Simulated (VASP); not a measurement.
# Bulk modulus, pressure derivative and an extrapolated pressure for orthorhombic NiGe from the normalised-stress plot

NiGe in its orthorhombic Pnma phase is a metal used for contacts on germanium. To judge the stress in such a contact I need its stiffness, and how that stiffness changes under compression. I have pressures from density-functional runs (RPBE functional) at six volumes, and a seventh run, at a smaller volume, which I keep out of the fit. I want the bulk modulus B₀ and its pressure derivative B′ from the six, and then a pressure for the seventh as a check that the law holds beyond the points that fixed it.

## From energy to a straight line

I measure compression by the Eulerian strain, positive when the crystal is squeezed:

f = ½[(V₀/V)^(2/3) − 1], so that (V₀/V)^(2/3) = 1 + 2f

The energy has its minimum at f = 0, so its expansion starts with f². I stop after the cubic term, which is the one approximation in the law:

E = E₀ + (9/2)B₀V₀f²[1 + (B′ − 4)f]

The two derivatives I need are

dE/df = 9B₀V₀f[1 + (3/2)(B′ − 4)f]

df/dV = −(1/(3V₀))(V₀/V)^(5/3) = −(1 + 2f)^(5/2)/(3V₀)

and the pressure follows:

P = −dE/dV = −(dE/df)(df/dV) = 3B₀f(1 + 2f)^(5/2)[1 + (3/2)(B′ − 4)f]

To check that the coefficients deserve their names, I form the modulus B = −V dP/dV = ⅓(1 + 2f) dP/df. To first order this is B₀(1 + 3B′f), while P ≈ 3B₀f, so dB/dP = B′ at zero pressure, as it should be.

Dividing out the known factor leaves the normalised stress:

F = P/[3f(1 + 2f)^(5/2)] = B₀ + (3/2)B₀(B′ − 4)f

The intercept is B₀, and the slope tells how far B′ lies from 4.

## The volume of zero pressure

| quantity | symbol | value | unit | origin |
| --- | --- | --- | --- | --- |
| volume an atom at the scale 0.98 | V(-) | 13.7547 | Å³ | computed [1] |
| pressure there (a third of the trace of the stress) | P(-) | 2.781 | GPa | computed [1] |
| volume an atom at the scale 1 | V_c | 14.0354 | Å³ | computed [1] |
| pressure there (a third of the trace of the stress) | P_c | −0.027 | GPa | computed [1] |
| volume an atom at the scale 1.02 | V(+) | 14.3161 | Å³ | computed [1] |
| pressure there (a third of the trace of the stress) | P(+) | −2.528 | GPa | computed [1] |
| volume an atom of the withheld run | V^* | 13.1933 | Å³ | from the cell |

[1] Computed: VASP 6.6.1, plane waves and PAW, Kohn-Sham DFT, RPBE.

Every f needs V₀ first. The middle run is almost free of pressure, so a parabola through it and its two neighbours is enough. The volumes are equally spaced, and the slope at the middle is therefore the central difference:

D₁ = (P₊ − P₋)/(V₊ − V₋) = (−2.528 − 2.781)/(14.3161 − 13.7547) = −9.457 GPa/Å³

The curvature comes from the change of slope between the two intervals, each 0.2807 Å³ wide:

D₂ = 2 × [(−2.501)/0.2807 − (−2.808)/0.2807]/0.5614 = 3.90 GPa/Å⁶

I set P_c + D₁x + ½D₂x² = 0, with x = V₀ − V_c. The linear solution is x = −P_c/D₁, and putting it into the small quadratic term gives

V₀ = V_c − P_c/D₁ − D₂(P_c/D₁)²/(2D₁)

V₀ = 14.0354 − (−0.027)/(−9.457) − 3.90 × (0.002855)²/(2 × (−9.457)) = 14.0325 Å³ an atom

The quadratic term changes none of the printed digits.

## The line

I leave the middle run out of the line, because there F is a quotient of two nearly vanishing numbers. For the most compressed of the other five,

f = ½[(14.0325/13.4740)^(2/3) − 1] = 0.01372

F = 5.941/[3 × 0.01372 × (1 + 2 × 0.01372)^(5/2)] = 134.9 GPa

The remaining rows go the same way. I use X = 100f as the abscissa.

Runs in the fit, with the Eulerian strain and the normalised stress; u = 100f less its mean, w = F less its mean; the sums of the last two columns are S_xx and S_xy (computed: VASP 6.6.1, plane waves and PAW, Kohn-Sham DFT, RPBE):

| V (Å³ an atom) | P (GPa) | 100f | F (GPa) | u | w | u² | u·w |
| --- | --- | --- | --- | --- | --- | --- | --- |
| 13.4740 | 5.941 | 1.372 | 134.9 | 1.7378 | 2.86 | 3.0199 | 4.970 |
| 13.7547 | 2.781 | 0.671 | 133.6 | 1.0368 | 1.56 | 1.0750 | 1.617 |
| 14.3161 | −2.528 | −0.663 | 131.4 | −0.2972 | −0.64 | 0.0883 | 0.190 |
| 14.5968 | −4.766 | −1.297 | 130.8 | −0.9312 | −1.24 | 0.8671 | 1.155 |
| 14.8775 | −6.739 | −1.912 | 129.5 | −1.5462 | −2.54 | 2.3907 | 3.927 |
| sum |  | −1.829 | 660.2 |  |  | 7.4410 | 11.859 |
| mean |  | −0.3658 | 132.04 |  |  |  |  |

Making the sum of squared deviations from a + bX least requires a = F̄ − bX̄ and b = S_xy/S_xx:

b = 11.859/7.4410 = 1.59 GPa per unit of X

B₀ = a = 132.04 − 1.59 × (−0.3658) = 132.62 GPa

Since dF/df = 100b, the slope gives

B′ = 4 + 2 × 100 × 1.59/(3 × 132.62) = 4.80

The residuals show whether a straight line was a fair choice.

Residuals of the line, F less (intercept + slope × 100f) (arithmetic):

| 100f | F | line | residual |
| --- | --- | --- | --- |
| 1.372 | 134.9 | 134.80 | 0.10 |
| 0.671 | 133.6 | 133.69 | −0.09 |
| −0.663 | 131.4 | 131.57 | −0.17 |
| −1.297 | 130.8 | 130.56 | 0.24 |
| −1.912 | 129.5 | 129.58 | −0.08 |

They form no arc. I square them, add them, divide by 5 − 2 = 3 and take the root, which gives a scatter s = 0.19 GPa.

## The run kept aside

At V* = 13.1933 Å³ an atom:

X* = 100 × ½[(14.0325/13.1933)^(2/3) − 1] = 2.098

c* = 3f*(1 + 2f*)^(5/2) = 3 × 0.02098 × (1 + 2 × 0.02098)^(5/2) = 0.06975

P* = c*(B₀ + bX*) = 0.06975 × (132.62 + 1.59 × 2.098) = 9.483 GPa

To see what the slope contributes, I also fix B′ at 4, which makes the line level:

P*₂ = 0.06975 × 132.62 = 9.250 GPa

This is an extrapolation, so an error of the slope is multiplied by the distance from the centre of the data:

σ_pred = s√[1 + 1/n + (X* − X̄)²/S_xx] = 0.19 × √[1 + 1/5 + (2.464)²/7.4410] = 0.27 GPa

σ_P = 0.06975 × 0.27 = 0.019 GPa

The runs are deterministic, so I read σ_P as a yardstick for misfit and numerical noise, not as a probability.

| quantity | estimate | reference | unit | estimate less reference |
| --- | --- | --- | --- | --- |
| pressure at the withheld volume, third-order line | 9.483 | 9.502 (a) | GPa | −0.019 (−0.2 %) |
| pressure there, second order (B' = 4) | 9.250 | 9.502 (a) | GPa | −0.25 (−2.7 %) |
| bulk modulus, against a third-order fit to the total energies of all seven volumes | 132.62 | 130.8 (b) | GPa | +1.8 (+1.4 %) |
| pressure derivative, against that fit | 4.80 | 4.78 (b) | – | +0.020 (+0.4 %) |
| volume of zero pressure, against the minimum of that fit | 14.0325 | 14.090 (b) | Å³ | −0.057 (−0.4 %) |

(a) Full calculation of the withheld volume, by VASP 6.6.1, plane waves and PAW, Kohn-Sham DFT, RPBE.

(b) Full calculation: VASP 6.6.1, plane waves and PAW, Birch-Murnaghan fit, RPBE.

## What the comparison says

The third-order prediction misses the computed pressure by about one σ_P, which I count as agreement. The level line falls short by more than ten times as much, so the slope is needed even at this modest compression. B′ also agrees with the fit to the energies, within the few hundredths that the scatter allows.

The bulk modulus does not agree so closely: the scatter fixes the intercept to about 0.1 GPa, yet it lies 1.8 GPa above the energy fit. The two moduli belong to different volumes. From dB = B′dP and dP = −B dV/V,

dB/B = −B′ dV/V

My V₀ is 0.4 % smaller, which should raise the modulus by about 2 %. That has the right sign and is somewhat more than the 1.4 % found.

The energy fit thus puts a pressure of roughly 0.5 GPa at the volume where the stress vanishes. The full calculations show this offset to be nearly constant over these volumes, so it shifts V₀ and hardly changes dP/dV at a given volume. I suspect the finite plane-wave basis. The stress is a derivative at a fixed set of waves, and that set becomes poorer as the cell expands; the energy then rises too fast with volume, and the stress vanishes at too small a cell. For the basis this is an argument from the sign, not a proof. Smearing of the occupations is not the cause: the full calculations show that it acts the other way and amounts to only about a hundredth of the offset.

It also shows why V₀ had to come from the pressures themselves. The V₀ of the energy fit would shift f by about 0.0014, a fifth of its value at the rows nearest zero, and bend the line into a hyperbola.

So the plot gives B₀ ≈ 133 GPa, B′ ≈ 4.8 and 9.48 GPa at the smaller volume. The close hit there vouches for the law as a description of the computed stress; the offset of roughly 0.5 GPa remains in it.

## Where the formula holds

The line is tested here from about 6 % expansion to 6 % compression, for a static lattice. At stronger compression the next term of the energy adds an f² term to F, and a fourth-order fit takes over. At strong expansion the crystal approaches the point where dP/dV vanishes and it can no longer hold together. At finite temperature the pressure of the lattice vibrations has to be added.

The cell was scaled with its shape and fractional positions fixed. Under real hydrostatic pressure both can relax, which makes the crystal softer; runs relaxed at each volume then replace these. RPBE tends to err the other way, towards large, soft crystals, so for a real contact I would take 133 GPa as a sensible size for the stiffness and not as a bound on either side.

Wall times in the study that this comes from, which may hold more runs than are used here (VASP, RPBE, spin-polarised, NiGe, 8 atoms, cutoff 410 eV), all on 4 MPI ranks of Intel Xeon 6975P-C (Granite Rapids), shared host:

| run | k-mesh | runs | wall time |
| --- | --- | --- | --- |
| cell relaxation | 4×7×4 | 2 | 34 s to 9.4 min each |
| SCF | 4×7×4 | 8 | 33 to 41 s each |
| SCF and bands | 4×7×4 | 1 | 2.1 min |
| SCF and DOS | 6×10×6 | 1 | 1.9 min |

[Starting structures of one or more of these runs were taken from the Crystallography Open Database.]
